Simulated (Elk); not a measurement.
# Magnetic state of TiAg from several starts

A self-consistent run ends on one state, which hangs on the start. Several orders of TiAg are started in Elk and their energies compared.

Main program and level: Elk 11.2.3 (patched build); PBEsol; all-electron APW+lo, Dirac cores, scalar-relativistic bands.

## 1. Set-up

It takes space group P4/mmm (No. 123, tetragonal). Conventional cell: a = 2.902 Å, b = 2.902 Å, c = 4.077 Å, α = 90.00°, β = 90.00°, γ = 90.00°. Nearest to Ti lie 8 Ag at 2.89 Å and 4 Ti at 2.90 Å. Ag has 8 Ti at 2.89 Å and 4 Ag at 2.90 Å nearest. Farther neighbours are not listed.

## 2. Order 1, typed as ferro +

Parallel moments need no larger cell; this start tests for a ferromagnetic state only.

Moments are seeded by fields in the spheres (the last three columns under atoms), set against the wanted direction and reduced each loop.

elk.in reads:

```
tasks
  0
  33
  73

xctype
  22

rgkmax
  7.0

nempty
  12

swidth
  0.003

reducebf
  0.5

epsengy
  1e-05

maxscl
  100

lmaxi
  2

spinpol
  .true.

sppath
  './'

avec
  5.48398521366 0.00000000000 0.00000000000
  0.00000000000 5.48398521366 0.00000000000
  0.00000000000 0.00000000000 7.70441341010

atoms
  2
  'Ti.in'
  1
  0.5000000000 0.5000000000 0.5000000000   0.000000 0.000000 -0.030000
  'Ag.in'
  1
  0.0000000000 0.0000000000 0.0000000000   0.000000 0.000000 0.000000

ngridk
  8 8 8

plot3d
  0 0 0
  1 0 0
  0 1 0
  0 0 1
  15 15 21
```

The run is started by

```bash
$ OMP_NUM_THREADS=4 elk
```

Numbers of over 12 decimals in the logs are rounded to 6 here.

Output:

```text
┌─────────────────────────┐
│ Elk code version 11.2.3 │
└─────────────────────────┘

All units are atomic (Hartree, Bohr, etc.)

┌─────────────────────────────────────────────────┐
│ Ground-state run starting from atomic densities │
└─────────────────────────────────────────────────┘

Lattice vectors :
   5.483985214       0.000000000       0.000000000
   0.000000000       5.483985214       0.000000000
   0.000000000       0.000000000       7.704413410

Reciprocal lattice vectors :
   1.145733452       0.000000000       0.000000000
   0.000000000       1.145733452       0.000000000
   0.000000000       0.000000000      0.8155306540

Unit cell volume      :    231.7032518
Brillouin zone volume :    1.070551283

Muffin-tin inner radius fraction :   0.1000000000E-01

Nuclei treated as point charges

Species : 1 (Ti)
 parameters loaded from : Ti.in
 name : titanium
 nuclear charge    :   -22.00000000
 electronic charge :    22.00000000
 atomic mass :    87256.20317
 muffin-tin radius :    2.400000000
 number of radial points in muffin-tin :    993
 inner part over the whole radius :   0.9985722337E-02
 number on inner part of muffin-tin    :    699
 approximate nuclear radius :   0.6805665174E-04
 number of mesh points to nuclear radius :    325
 atomic positions (lattice), magnetic fields (Cartesian) :
  1 :   0.00000000  0.00000000  0.00000000    0.00000000  0.00000000 -0.03000000

Species : 2 (Ag)
 parameters loaded from : Ag.in
 name : silver
 nuclear charge    :   -47.00000000
 electronic charge :    47.00000000
 atomic mass :    196631.6998
 muffin-tin radius :    2.600000000
 number of radial points in muffin-tin :   1193
 inner part over the whole radius :   0.9869554211E-02
 number on inner part of muffin-tin    :    849
 approximate nuclear radius :   0.8648227117E-04
 number of mesh points to nuclear radius :    425
 atomic positions (lattice), magnetic fields (Cartesian) :
  1 :   0.50000000  0.50000000  0.50000000    0.00000000  0.00000000  0.00000000

Total number of atoms per unit cell :    2
Total muffin-tin volume :    131.5280124
 ratio of muffin-tin to unit cell volume :   0.5676571711

Spin treatment :
 spin-polarised
 global magnetic field (Cartesian) :    0.000000000       0.000000000       0.000000000
 collinear magnetisation in z-direction

Number of Bravais lattice symmetries :   16
Number of crystal symmetries         :   16
Crystal has inversion symmetry
Real symmetric eigensolver will be used

k-point grid :      8     8     8
k-point offset :    0.000000000       0.000000000       0.000000000
k-point set is reduced with full crystal symmetry group
Total number of k-points :       75

Muffin-tin radius times maximum |G+k| :    7.000000000
 using average radius
Maximum |G+k| for APW functions       :    2.800000000
Maximum (1/2)|G+k|²                   :    3.920000000
Maximum |G| for potential and density :    12.00000000
Constant for pseudocharge density :    8
 order of it for each species :   15  15
 order of it for pair densities of each species (exact exchange by exxq0 0: 15) :    9  11
Radial integration step length :    1

G-vector grid sizes :     21    21    30
Number of G-vectors :     6777

Maximum angular momentum used for
 APW functions            :    8
 outer part of muffin-tin :    6
 inner part of muffin-tin :    2

Total nuclear charge    :   -69.00000000
Total core charge       :    38.00000000
Total valence charge    :    31.00000000
Total excess charge     :    0.000000000
Total electronic charge :    69.00000000

Effective Wigner radius, rₛ :   0.9289624144

Number of empty states         :     24
Total number of valence states :     80
Total number of core states    :     38

Third-order local-orbitals added for an l without core states : T
Total number of local-orbitals :     36

Exchange-correlation functional :     22     0     0
 PBEsol, Phys. Rev. Lett. 100, 136406 (2008)
 gradient requirement :    1
 generalised gradient approximation (GGA)

Smearing type :    3
 Fermi-Dirac
Smearing width :   0.3000000000E-02
Effective electronic temperature (K) :    947.3250744

Mixing type :    3
 Broyden mixing, J. Phys. A: Math. Gen. 17, L317 (1984)

Kohn-Sham potential initialised from atomic data

┌──────────────────────────────┐
│ Self-consistent loop started │
└──────────────────────────────┘

┌─────────────────┐
│ Loop number : 1 │
└─────────────────┘

Energies :
 Fermi                       :     0.172965
 sum of occupied eigenvalues :     -3681.9690398652
 electron kinetic            :      6410.2886959059
 core electron kinetic       :      6155.2570198915
 Coulomb                     :     -12390.506674002
 Coulomb potential           :     -9866.6332856154
 nuclear-nuclear             :     -750.97181126435
 electron-nuclear            :     -13435.240958894
 Hartree                     :      1795.7060961563
 Madelung                    :     -7457.1900311941
 xc potential                :     -225.59183508985
 xc effective B-field        :    -0.17186525469130E-01
 external B-field            :      0.000000
 exchange                    :     -183.45666156465
 correlation                 :     -3.936889
 electron entropic           :    -0.21409575789930E-02
 total energy                :     -6167.6136697606
 (external B-field energy excluded from total)

Density of states at Fermi energy :    72.18219219
 (states/Hartree/unit cell)

Estimated indirect band gap :   0.1395135084E-03
 from k-point 22 to k-point 54
Estimated direct band gap   :   0.2436853103E-02
 at k-point 3

Charges :
 core                        :    38.00000000
 valence                     :    31.00000000
 interstitial                :    2.964166678
 muffin-tins (core leakage)
  species : 1 (Ti)
   atom 1                    :    20.66480433     ( -0.2204005725E-06)
  species : 2 (Ag)
   atom 1                    :    45.37102900     ( -0.3321877706E-06)
 total in muffin-tins        :    66.03583332
 total calculated charge     :    69.00094144
 total charge                :    69.00000000
 error                       :   0.9414406937E-03

Moments :
 interstitial                :   0.1390109503
 muffin-tins
  species : 1 (Ti)
   atom 1                    :   0.9178756765
  species : 2 (Ag)
   atom 1                    :   0.3539669177E-01
 total in muffin-tins        :   0.9532723682
 total moment                :    1.092283319

┌─────────────────┐
│ Loop number : 2 │
└─────────────────┘

Energies :
 Fermi                       :     0.173925
 sum of occupied eigenvalues :     -3682.1468964702
 electron kinetic            :      6408.5005374967
 core electron kinetic       :      6153.4004527136
 Coulomb                     :     -12391.115432083
 Coulomb potential           :     -9865.8128649036
 nuclear-nuclear             :     -750.97181126435
 electron-nuclear            :     -13437.288628683
 Hartree                     :      1797.1450078643
 Madelung                    :     -7458.2089996314
 xc potential                :     -224.80322372726
 xc effective B-field        :    -0.17102079566843E-01
 external B-field            :      0.000000
 exchange                    :     -183.49484842050
 correlation                 :     -3.937336
 electron entropic           :    -0.20758820513912E-02
 total energy                :     -6170.0491546550
 (external B-field energy excluded from total)

Density of states at Fermi energy :    69.53006906
 (states/Hartree/unit cell)

Estimated indirect band gap :   0.8275575559E-03
 from k-point 3 to k-point 36
Estimated direct band gap   :   0.1621726658E-02
 at k-point 3

Charges :
 core                        :    38.00000000
 valence                     :    31.00000000
 interstitial                :    2.947811117
 muffin-tins (core leakage)
  species : 1 (Ti)
   atom 1                    :    20.61772889     ( -0.2204003415E-06)
  species : 2 (Ag)
   atom 1                    :    45.43445999     ( -0.3321927977E-06)
 total in muffin-tins        :    66.05218888
 total calculated charge     :    69.00094209
 total charge                :    69.00000000
 error                       :   0.9420854387E-03

Moments :
 interstitial                :   0.1421492550
 muffin-tins
  species : 1 (Ti)
   atom 1                    :   0.9098673098
  species : 2 (Ag)
   atom 1                    :   0.3048466672E-01
 total in muffin-tins        :   0.9403519765
 total moment                :    1.082501231

RMS change in Kohn-Sham potential (target) :    4.315611525     (  0.1000000000E-05)
Absolute change in total energy (target)   :    2.435484894     (  0.1000000000E-04)

[... loops 3 to 21 left out ...]

┌──────────────────┐
│ Loop number : 22 │
└──────────────────┘

Energies :
 Fermi                       :     0.270180
 sum of occupied eigenvalues :     -3680.4027166706
 electron kinetic            :      6420.9907259163
 core electron kinetic       :      6155.3890825914
 Coulomb                     :     -12400.520891295
 Coulomb potential           :     -9854.3905051657
 nuclear-nuclear             :     -750.97181126435
 electron-nuclear            :     -13467.701283644
 Hartree                     :      1818.1522036136
 Madelung                    :     -7473.3256387119
 xc potential                :     -246.99712725887
 xc effective B-field        :    -0.58100551069382E-02
 external B-field            :      0.000000
 exchange                    :     -184.17504560189
 correlation                 :     -3.945072
 electron entropic           :    -0.19904157619874E-02
 total energy                :     -6167.6522731131
 (external B-field energy excluded from total)

Density of states at Fermi energy :    66.08467686
 (states/Hartree/unit cell)

Estimated indirect band gap :   0.3720209026E-03
 from k-point 51 to k-point 29
Estimated direct band gap   :   0.4426562379E-02
 at k-point 3

Charges :
 core                        :    38.00000000
 valence                     :    31.00000000
 interstitial                :    2.627605210
 muffin-tins (core leakage)
  species : 1 (Ti)
   atom 1                    :    20.24744359     ( -0.2204210272E-06)
  species : 2 (Ag)
   atom 1                    :    46.12495120     ( -0.3322782547E-06)
 total in muffin-tins        :    66.37239479
 total calculated charge     :    69.00091086
 total charge                :    69.00000000
 error                       :   0.9108644759E-03

Moments :
 interstitial                :   0.1242393476
 muffin-tins
  species : 1 (Ti)
   atom 1                    :   0.4372792518
  species : 2 (Ag)
   atom 1                    :   0.2291587193E-01
 total in muffin-tins        :   0.4601951237
 total moment                :   0.5844344714

RMS change in Kohn-Sham potential (target) :   0.4302522799E-06 (  0.1000000000E-05)
Absolute change in total energy (target)   :   0.9728890291E-05 (  0.1000000000E-04)

Convergence targets achieved

┌──────────────────┐
│ Loop number : 23 │
└──────────────────┘

Energies :
 Fermi                       :     0.270180
 sum of occupied eigenvalues :     -3680.4027105939
 electron kinetic            :      6420.9907250831
 core electron kinetic       :      6155.3890841820
 Coulomb                     :     -12400.520884654
 Coulomb potential           :     -9854.3905086136
 nuclear-nuclear             :     -750.97181126435
 electron-nuclear            :     -13467.701267000
 Hartree                     :      1818.1521936109
 Madelung                    :     -7473.3256303468
 xc potential                :     -246.99711690844
 xc effective B-field        :    -0.58102218795689E-02
 external B-field            :      0.000000
 exchange                    :     -184.17504547743
 correlation                 :     -3.945072
 electron entropic           :    -0.19904058801807E-02
 total energy                :     -6167.6522671498
 (external B-field energy excluded from total)

Density of states at Fermi energy :    66.08427426
 (states/Hartree/unit cell)

Estimated indirect band gap :   0.3717658123E-03
 from k-point 51 to k-point 29
Estimated direct band gap   :   0.4426591851E-02
 at k-point 3

Charges :
 core                        :    38.00000000
 valence                     :    31.00000000
 interstitial                :    2.627605199
 muffin-tins (core leakage)
  species : 1 (Ti)
   atom 1                    :    20.24744396     ( -0.2204217999E-06)
  species : 2 (Ag)
   atom 1                    :    46.12495084     ( -0.3322772955E-06)
 total in muffin-tins        :    66.37239480
 total calculated charge     :    69.00091086
 total charge                :    69.00000000
 error                       :   0.9108644287E-03

Moments :
 interstitial                :   0.1242415488
 muffin-tins
  species : 1 (Ti)
   atom 1                    :   0.4372866166
  species : 2 (Ag)
   atom 1                    :   0.2291569246E-01
 total in muffin-tins        :   0.4602023091
 total moment                :   0.5844438579

┌──────────────────────────────┐
│ Self-consistent loop stopped │
└──────────────────────────────┘

Wrote STATE.OUT
```

Elapsed: 77 s, on 4 threads of Arm Neoverse V1, shared host; peak memory 0.26 GiB; 5 min of CPU time.

Numbers from this step:

```
density of states at the Fermi level : 2.429 states/eV/cell
moment between the spheres           : 0.1242 μB
magnetization                        : 0.5844 μB
final state                          : ferromagnetic
largest moment                       : 0.4373 μB
```

After 23 cycles the largest moment stands at 0.437 μB.

[end of part 1 of 3]

[Logs and program files are shortened in this print: banners, set-up blocks, solver, clock and traceback lines can be left out without a mark of their own.]

[Logs are printed without paths, hosts, clocks, repeated set-up lines and the standing remarks that a program may print on its own settings, such as how far it seeks lower states.]

[Hosts, paths, dates, database ids (printed as entryN), source tags and the programs' standing remarks are cut or masked in the printed files.]

[Where a cell is said to come from a database of computed structures, the database is the Materials Project.]
